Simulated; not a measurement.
# GaAs (F-43m): optical mode 1 T2, doublet against strain, fitted and tested on a withheld row

System: GaAs (F-43m), 1 Ga and 1 As in the cell. From the study “GaAs (F-43m) under uniaxial strain along [001]”.

Method: DFT PBE, scalar-relativistic, plane waves, PAW; PAW set soft_1. Settings shared by all rows: cutoff 420 eV, 12×12×12 k-mesh, Gaussian occupations, smearing width 0.02 eV. At strain (%) 2, 3 and 4 the gap on the mesh is under 0.05 eV, where mesh and smearing no longer suit, so these members are left out. These are harmonic frequencies at zero temperature: anharmonic shifts, linewidths and thermal expansion are left out. Only the zone centre was solved, so an instability at another wavevector cannot show here.

Optical modes are counted from below at rest and tracked from member to member by their patterns, and modes that stay within 0.3 cm⁻¹ of each other stand once; labels, where given, are those at rest; members with a gap under 0.05 eV are left out; the edges not held and the atoms are relaxed in each cell; all runs use 12×12×12 k points and Gaussian smearing of 0.02 eV.

Computed values, one withheld:

```csv
strain (%),"optical mode 1 T2, doublet (cm⁻¹)"
-4,?
-3,255.24
-2,254.27
-1,253.15
0,251.90
1,250.51
```

Q: Fit the rows given and predict the optical mode 1 T2, doublet at strain = -4 %.

**Law.** A mode that keeps its pattern shifts smoothly with strain, linearly at first; a parabola holds the slope and its change. In symbols, ω = c0 + c1 x + c2 x², x in %, with optical mode 1 T2, doublet in cm⁻¹.

**Fit.** Least squares on 5 rows gives c0 = 251.9, c1 = -1.3216 and c2 = -0.069286.

```csv
strain (%),computed,fit,computed − fit
-3,255.24,255.241,-0.001
-2,254.27,254.266,0.004
-1,253.15,253.152,-0.002
0,251.90,251.900,0.000
1,250.51,250.509,0.001
```

At zero strain the mode shifts by -1.32 cm⁻¹, or -0.525 %, for each percent of strain.

**Prediction.** At strain = -4 % the law predicts 256.078 cm⁻¹. The computed value is 256.06 cm⁻¹, 0.018 below the prediction (under 0.1 % of it). The row lies beyond the fitted rows, so this is an extrapolation. The miss is 8.3 times the rms residual of the fit, 0.002.

Measured cost of this study's runs, whether or not they are used above (PBE, GaAs, 2 atoms, k-mesh 12×12×12, cutoff 420 eV), all on 4 threads of Arm Neoverse V1, shared host:

| run | runs | wall time |
| --- | --- | --- |
| cell relaxation | 7 | 4.2 to 16 s each |
| DFPT phonons | 6 | 13 to 35 s each |

[Logs are printed without paths, hosts, clocks, repeated set-up lines and the standing remarks that a program may print on its own settings, such as how far it seeks lower states.]

[Hosts, paths, dates, database ids (printed as entryN), source tags and the programs' standing remarks are cut or masked in the printed files.]
